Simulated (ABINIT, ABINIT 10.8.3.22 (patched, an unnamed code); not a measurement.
# H4C (I-43m): bands and cutoff in G0W0 with ABINIT

Wanted: a converged G0W0 gap of H4C (I-43m), or an estimate of the limit.

Main program and level: ABINIT 10.8.3.22 (patched build); LDA and many-body steps on it, plane waves.

### Step 1. Starting point

The structure is cubic, space group I-43m (No. 217). The conventional cell has a = 4.958 Å, b = 4.958 Å, c = 4.958 Å, α = 90.00°, β = 90.00°, γ = 90.00°. Nearest to H lie 1 C at 1.09 Å. Nearest to C lie 4 H at 1.09 Å. Farther neighbours are not listed.

The cell and positions are those that the Materials Project relaxed with its own functionals (PBE, PBE+U or r2SCAN), kept fixed.

### Step 2. Empty states on the mesh, 4×4×4 mesh, 113 bands

This step: ABINIT 10.8.3.22 (patched build); DFT, LDA, plane waves, norm-conserving pseudopotentials.

The sums over transitions need many empty states on a uniform mesh; this step solves for them.

File run.abi:

```
acell 3*1.0 Angstrom
rprim 
  -2.478924680900 2.478924680900 2.478924680900
  2.478924680900 -2.478924680900 2.478924680900
  2.478924680900 2.478924680900 -2.478924680900
ntypat 2
znucl 1 6
natom 5
typat 1 1 1 1 2
xred 
  0.000000000000 0.000000000000 0.746312870000
  0.746312870000 0.000000000000 0.000000000000
  0.000000000000 0.746312870000 0.000000000000
  0.253687130000 0.253687130000 0.253687130000
  0.000000000000 0.000000000000 0.000000000000
pp_dirpath "pseudos"
pseudos "H.upf, C.upf"
ecut 37
ngkpt 4 4 4
nshiftk 1
shiftk 0 0 0
kptopt 1
chksymbreak 0
iscf -2
irdden 1
istwfk *1
nband 113
nbdbuf 10
tolwfr 1e-09
nstep 60
prtvol 0
indata_prefix "in"
outdata_prefix "out"
tmpdata_prefix "tmp"
```

Started as:

```sh
abinit run.abi > log
```

Numbers of over 12 decimals in the logs are rounded to 6 here.

The log of the run:

```text
.Version 10.8.3.22 of ABINIT. v10.8.2 released Aug 2026.

 Symmetries : space group I-4 3 m (#217); Bravais cI (body-center cubic)
[... echo of the input left out ...]
== DATASET  1 ==================================================================
-   mpi_nproc: 1, omp_nthreads: -1 (-1 if OMP is not activated)

--- !DatasetInfo
iteration_state: {dtset: 1, }
dimensions: {natom: 5, nkpt: 8, mband: 113, nsppol: 1, nspinor: 1, nspden: 1, mpw: 4434, }
cutoff_energies: {ecut:  37.0, pawecutdg:  -1.0, }
[...]
2.80547    2.80547    2.80787    2.82690    2.82690    2.82690    2.86453    2.86453
   2.90022    2.90022    2.90022    2.91193    2.91193    2.91193    2.94369    2.99134
   2.99196
 prteigrs : prtvol=0 or 1, do not print more k-points.

== END DATASET(S) ==============================================================
================================================================================

 -outvars: echo values of variables after computation  --------
            nband         113
             nkpt           8
          spgroup         217
 [... the other variables as echoed above ...]

 Calculation completed.
```

It took 89 s on 1 MPI rank of Arm Neoverse V2, shared host; peak memory 0.13 GiB.

Numbers from this step:

```yaml
gap: 7.292 eV
k_of_the_valence_top: 0, 0, 0
k_of_the_conduction_bottom: 0, 0, 0
least_direct_gap: 7.292 eV
k_points_computed: 8
lowest_point_of_the_top_converged_band_above_the_valence_top: 79.5168 eV
```

On this mesh the gap is 7.292 eV.

The density comes from a self-consistent run that is not shown.

### Step 3. Screening, 4×4×4 mesh, 16 bands, screening to 62.6 eV

The RPA dielectric matrix is built and inverted for each q.

This step: RPA screening on LDA, plane waves, norm-conserving pseudopotentials.

run.abi, as its differences from that of step 2:

```diff
@@ -23,10 +23,11 @@
 chksymbreak 0
-iscf -2
-irdden 1
 istwfk *1
-nband 113
-nbdbuf 10
-tolwfr 1e-09
-nstep 60
-prtvol 0
+occopt 1
+irdwfk 1
+optdriver 3
+nband 16
+ecuteps 2.3
+inclvkb 2
+awtr 1
+symchi 1
 indata_prefix "in"
```

Started as:

```sh
abinit run.abi > log
```

The log of the run:

```text
.Version 10.8.3.22 of ABINIT. v10.8.2 released Aug 2026.

 Symmetries : space group I-4 3 m (#217); Bravais cI (body-center cubic)
[... echo of the input left out ...]
== DATASET  1 ==================================================================
-   mpi_nproc: 1, omp_nthreads: -1 (-1 if OMP is not activated)

--- !DatasetInfo
iteration_state: {dtset: 1, }
dimensions: {natom: 5, nkpt: 8, mband: 16, nsppol: 1, nspinor: 1, nspden: 1, mpw: 4434, }
cutoff_energies: {ecut:  37.0, pawecutdg:  -1.0, }
electrons: {nelect:   8.00000000E+00, charge:   0.00000000E+00, occopt:   1.00000000E+00, tsmear:   1.00000000E-02, }

 SCREENING: Calculation of the susceptibility and dielectric matrices

 Based on a program developped by R.W. Godby, V. Olevano, G. Onida, and L. Reining.
 Incorporated in ABINIT by V. Olevano, G.-M. Rignanese, and M. Torrent.
.Using double precision arithmetic ; gwpc =  8

[... cell and pseudopotentials left out ...]
--------------------------------------------------------------------------------

 ==== K-mesh for the wavefunctions ====
 Number of points in the irreducible wedge :     8
[... list of points left out ...]
 Together with 24 symmetry operations and time-reversal symmetry
 yields    64 points in the full Brillouin Zone.

 ==== Q-mesh for the screening function ====
 Number of points in the irreducible wedge :     8
[... list of points left out ...]
 Together with 24 symmetry operations and time-reversal symmetry
 yields    64 points in the full Brillouin Zone.

 setmesh: FFT mesh size selected  =    24x   24x   24
          total number of points  =        13824

 vcoul_init : cutoff-mode = AUXILIARY_FUNCTION
 q-points for optical limit:   1
     1)      0.000010    0.000020    0.000030

- screening: taking advantage of time-reversal symmetry
- Maximum band index for partially occupied states nbvw = 4
- Remaining bands to be divided among processors   nbcw = 12
- Number of bands treated by each node ~12

 Number of electrons calculated from density =    8.0000; Expected =    8.0000
 average of density, n =  0.019456
 r_s =    2.3065
 omega_plasma =   13.4548 [eV]

 calculating chi0 at frequencies [eV] :
  1    0.000000E+00    0.000000E+00
  2    0.000000E+00    1.345480E+01

--------------------------------------------------------------------------------
  q-point number  1        q = ( 0.000000, 0.000000, 0.000000) [r.l.u.]
--------------------------------------------------------------------------------
[... chi0 elements left out ...]
 For q-point:  0.000010 0.000020 0.000030
  dielectric constant =   1.6126
  dielectric constant without local fields =   1.7821

  Average fulfillment of the sum rule on Im[epsilon] for q-point    1 :     30.45  [%]
[... wings left out ...]
  q-point number  2        q = ( 0.250000, 0.000000, 0.000000) [r.l.u.]
--------------------------------------------------------------------------------
[... chi0 elements left out ...]
  Average fulfillment of the sum rule on Im[epsilon] for q-point    2 :     59.67  [%]

 [... 6 further q-points ...]
```

Elapsed: 3.3 s, on 1 MPI rank; peak memory 0.14 GiB.

Numbers from this step:

```
ε∞ with local fields, on this mesh, along the program's q direction : 1.613
the same without local fields                                       : 1.782
plasma frequency                                                    : 13.45 eV
plane waves in the screening matrix                                 : 79
```

Local fields lower ε∞ by 10 %.

### Step 4. 16 bands, 62.6 eV

The self-energy is evaluated for the states that the input lists, and the levels follow from it, in one-shot runs by the linearised quasiparticle equation.

This step: G0W0 on LDA, plane waves, norm-conserving pseudopotentials.

run.abi, as its differences from that of step 3:

```diff
@@ -26,8 +26,15 @@
 irdwfk 1
-optdriver 3
+optdriver 4
 nband 16
+gwcalctyp 0
+ecutsigx 37
+symsigma 1
+nkptgw 1
+kptgw 
+  0.0000000000 0.0000000000 0.0000000000
+bdgw 
+  2 8
 ecuteps 2.3
-inclvkb 2
-awtr 1
-symchi 1
+irdscr 1
+ppmodel 1
 indata_prefix "in"
```

Started as:

```sh
abinit run.abi > log
```

The log of the run:

```text
.Version 10.8.3.22 of ABINIT. v10.8.2 released Aug 2026.

 Symmetries : space group I-4 3 m (#217); Bravais cI (body-center cubic)
[... echo of the input left out ...]
== DATASET  1 ==================================================================
-   mpi_nproc: 1, omp_nthreads: -1 (-1 if OMP is not activated)

--- !DatasetInfo
iteration_state: {dtset: 1, }
dimensions: {natom: 5, nkpt: 8, mband: 16, nsppol: 1, nspinor: 1, nspden: 1, mpw: 4434, }
cutoff_energies: {ecut:  37.0, pawecutdg:  -1.0, }
electrons: {nelect:   8.00000000E+00, charge:   0.00000000E+00, occopt:   1.00000000E+00, tsmear:   1.00000000E-02, }

 SIGMA: Calculation of the GW corrections

 Based on a program developped by R.W. Godby, V. Olevano, G. Onida, and L. Reining.
 Incorporated in ABINIT by V. Olevano, G.-M. Rignanese, and M. Torrent.
.Using double precision arithmetic ; gwpc =  8

[... cell and pseudopotentials left out ...]
--------------------------------------------------------------------------------

 ==== K-mesh for the wavefunctions ====
 Number of points in the irreducible wedge :     8
[... list of points left out ...]
 Together with 24 symmetry operations and time-reversal symmetry
 yields    64 points in the full Brillouin Zone.

 ==== Q-mesh for screening function ====
 Number of points in the irreducible wedge :     8
[... list of points left out ...]
 Together with 24 symmetry operations and time-reversal symmetry
 yields    64 points in the full Brillouin Zone.

 vcoul_init : cutoff-mode = AUXILIARY_FUNCTION
 q-points for optical limit:   1
     1)      0.000010    0.000020    0.000030
 setmesh: FFT mesh size selected  =    40x   40x   40
          total number of points  =        64000

 Number of electrons calculated from density =    8.0000; Expected =    8.0000
 average of density, n =  0.019456
 r_s =    2.3065
 omega_plasma =   13.4548 [eV]

 === KS Band Gaps ===
  >>>> For spin  1
   Minimum direct gap =   7.2921 [eV], located at k-point      :   0.0000  0.0000  0.0000
   Fundamental gap    =   7.2921 [eV], Top of valence bands at :   0.0000  0.0000  0.0000
                                       Bottom of conduction at :   0.0000  0.0000  0.0000
 SIGMA fundamental parameters:
 PLASMON POLE MODEL  1
 number of plane-waves for SigmaX                 4417
 number of plane-waves for SigmaC and W             79
 number of plane-waves for wavefunctions          4417
 number of bands                                    16
 number of independent spin polarizations            1
 number of spinorial components                      1
 number of k-points in IBZ                           8
 number of q-points in IBZ                           8
 number of symmetry operations                      24
 number of k-points in BZ                           64
 number of q-points in BZ                           64
 number of frequencies for dSigma/dE                 9
 frequency step for dSigma/dE [eV]                0.25
 number of omega for Sigma on real axis              0
 max omega for Sigma on real axis  [eV]           0.00
 zcut for avoiding poles [eV]                     0.10

 EPSILON^-1 parameters (SCR file):
 dimension of the eps^-1 matrix on file             79
 dimension of the eps^-1 matrix used                79
 number of plane-waves for wavefunctions          4417
 number of bands                                    16
 number of q-points in IBZ                           8
 number of frequencies                               2
 number of real frequencies                          1
 number of imag frequencies                          1

 matrix elements of self-energy operator (all in [eV])

 Perturbative Calculation

--- !SelfEnergy_ee
iteration_state: {dtset: 1, }
kpoint     : [   0.000,    0.000,    0.000, ]
spin       : 1
KS_gap     :    7.292
QP_gap     :   11.589
Delta_QP_KS:    4.297
data: !SigmaeeData |
     Band     E0 <VxcDFT>   SigX SigC(E0)      Z dSigC/dE  Sig(E)    E-E0       E
        2  -6.945 -14.081 -19.228   2.398   0.851  -0.175 -16.421  -2.339  -9.285
        3  -6.945 -14.081 -19.228   2.398   0.851  -0.175 -16.421  -2.339  -9.285
        4  -6.945 -14.081 -19.228   2.398   0.851  -0.175 -16.421  -2.339  -9.285
        5   0.347  -6.506  -2.657  -1.680   0.902  -0.108  -4.549   1.958   2.305
        6   5.306  -8.475  -3.483  -1.554   0.900  -0.112  -5.382   3.092   8.398
        7   5.306  -8.475  -3.483  -1.554   0.900  -0.112  -5.382   3.092   8.398
        8   5.306  -8.475  -3.483  -1.554   0.900  -0.112  -5.382   3.092   8.398

== END DATASET(S) ==============================================================
================================================================================

 -outvars: echo values of variables after computation  --------
           etotal      0.0000000000E+00
            nband          16
             nkpt           8
          spgroup         217
 [... the other variables as echoed above ...]

 Calculation completed.
```

Wall time 2.1 s (1 MPI rank); peak memory 0.15 GiB.

This step gave:

```yaml
g0w0_gap_on_the_points_computed: 11.59 eV
starting_gap_on_the_mesh: 7.292 eV
k_of_the_valence_top: 0, 0, 0
k_of_the_conduction_bottom: 0, 0, 0
z_at_the_valence_top: 0.851
z_at_the_conduction_bottom: 0.902
least_direct_g0w0_gap_on_the_computed_points: 11.59 eV
```

The gap on the mesh goes from 7.29 eV to 11.59 eV, a correction of +4.30 eV.

### Step 5. Screening, 4×4×4 mesh, 44 bands, screening to 114.3 eV

This step: RPA screening on LDA, plane waves, norm-conserving pseudopotentials.

run.abi, as its differences from that of step 4:

```diff
@@ -26,15 +26,8 @@
 irdwfk 1
-optdriver 4
-nband 16
-gwcalctyp 0
-ecutsigx 37
-symsigma 1
-nkptgw 1
-kptgw 
-  0.0000000000 0.0000000000 0.0000000000
-bdgw 
-  2 8
-ecuteps 2.3
-irdscr 1
-ppmodel 1
+optdriver 3
+nband 44
+ecuteps 4.2
+inclvkb 2
+awtr 1
+symchi 1
 indata_prefix "in"
```

Started as:

```sh
abinit run.abi > log
```

The log of the run:

```text
.Version 10.8.3.22 of ABINIT. v10.8.2 released Aug 2026.

 Symmetries : space group I-4 3 m (#217); Bravais cI (body-center cubic)
[... echo of the input left out ...]
== DATASET  1 ==================================================================
-   mpi_nproc: 1, omp_nthreads: -1 (-1 if OMP is not activated)

--- !DatasetInfo
iteration_state: {dtset: 1, }
dimensions: {natom: 5, nkpt: 8, mband: 44, nsppol: 1, nspinor: 1, nspden: 1, mpw: 4434, }
cutoff_energies: {ecut:  37.0, pawecutdg:  -1.0, }
electrons: {nelect:   8.00000000E+00, charge:   0.00000000E+00, occopt:   1.00000000E+00, tsmear:   1.00000000E-02, }

 SCREENING: Calculation of the susceptibility and dielectric matrices

 Based on a program developped by R.W. Godby, V. Olevano, G. Onida, and L. Reining.
 Incorporated in ABINIT by V. Olevano, G.-M. Rignanese, and M. Torrent.
.Using double precision arithmetic ; gwpc =  8

[... cell and pseudopotentials left out ...]
--------------------------------------------------------------------------------

 ==== K-mesh for the wavefunctions ====
 Number of points in the irreducible wedge :     8
[... list of points left out ...]
 Together with 24 symmetry operations and time-reversal symmetry
 yields    64 points in the full Brillouin Zone.

 ==== Q-mesh for the screening function ====
 Number of points in the irreducible wedge :     8
[... list of points left out ...]
 Together with 24 symmetry operations and time-reversal symmetry
 yields    64 points in the full Brillouin Zone.

 setmesh: FFT mesh size selected  =    25x   25x   25
          total number of points  =        15625

 vcoul_init : cutoff-mode = AUXILIARY_FUNCTION
 q-points for optical limit:   1
     1)      0.000010    0.000020    0.000030

- screening: taking advantage of time-reversal symmetry
- Maximum band index for partially occupied states nbvw = 4
- Remaining bands to be divided among processors   nbcw = 40
- Number of bands treated by each node ~40

 Number of electrons calculated from density =    8.0000; Expected =    8.0000
 average of density, n =  0.019456
 r_s =    2.3065
 omega_plasma =   13.4548 [eV]

 calculating chi0 at frequencies [eV] :
  1    0.000000E+00    0.000000E+00
  2    0.000000E+00    1.345480E+01

--------------------------------------------------------------------------------
  q-point number  1        q = ( 0.000000, 0.000000, 0.000000) [r.l.u.]
--------------------------------------------------------------------------------
[... chi0 elements left out ...]
 For q-point:  0.000010 0.000020 0.000030
  dielectric constant =   1.6079
  dielectric constant without local fields =   1.8143

  Average fulfillment of the sum rule on Im[epsilon] for q-point    1 :     63.48  [%]
[... wings left out ...]
  q-point number  2        q = ( 0.250000, 0.000000, 0.000000) [r.l.u.]
--------------------------------------------------------------------------------
[... chi0 elements left out ...]
  Average fulfillment of the sum rule on Im[epsilon] for q-point    2 :     80.73  [%]

 [... 6 further q-points ...]
```

The job ended after 10 s (1 MPI rank; peak memory 0.18 GiB).

This step gave:

| Property | Result |
| --- | --- |
| ε∞ with local fields, on this mesh, along the program's q direction | 1.608 |
| the same without local fields | 1.814 |
| plasma frequency | 13.45 eV |
| plane waves in the screening matrix | 177 |

(Continued in part 2 of 2.)

[Paths, hosts, dates, memory and timing lines, banners, echoed tables and standing remarks are left out of the program output.]

[Logs are printed without paths, hosts, clocks, repeated set-up lines and the standing remarks that a program may print on its own settings, such as how far it seeks lower states.]

[Runs of the session that timed out or met a known fault of the program may be left out.]

[Hosts, paths, dates, database ids (printed as entryN), source tags and the programs' standing remarks are cut or masked in the printed files.]

[G0W0 gaps are taken among the corrected bands and points alone; a level outside them can change the order at an edge.]

[Where the unnamed code stands beside ABINIT at settings called matched, ABINIT's density can come from a denser mesh and the files from another edition; pairs whose starting gaps differed by over 0.03 eV were left out, so agreement reads better than it is.]
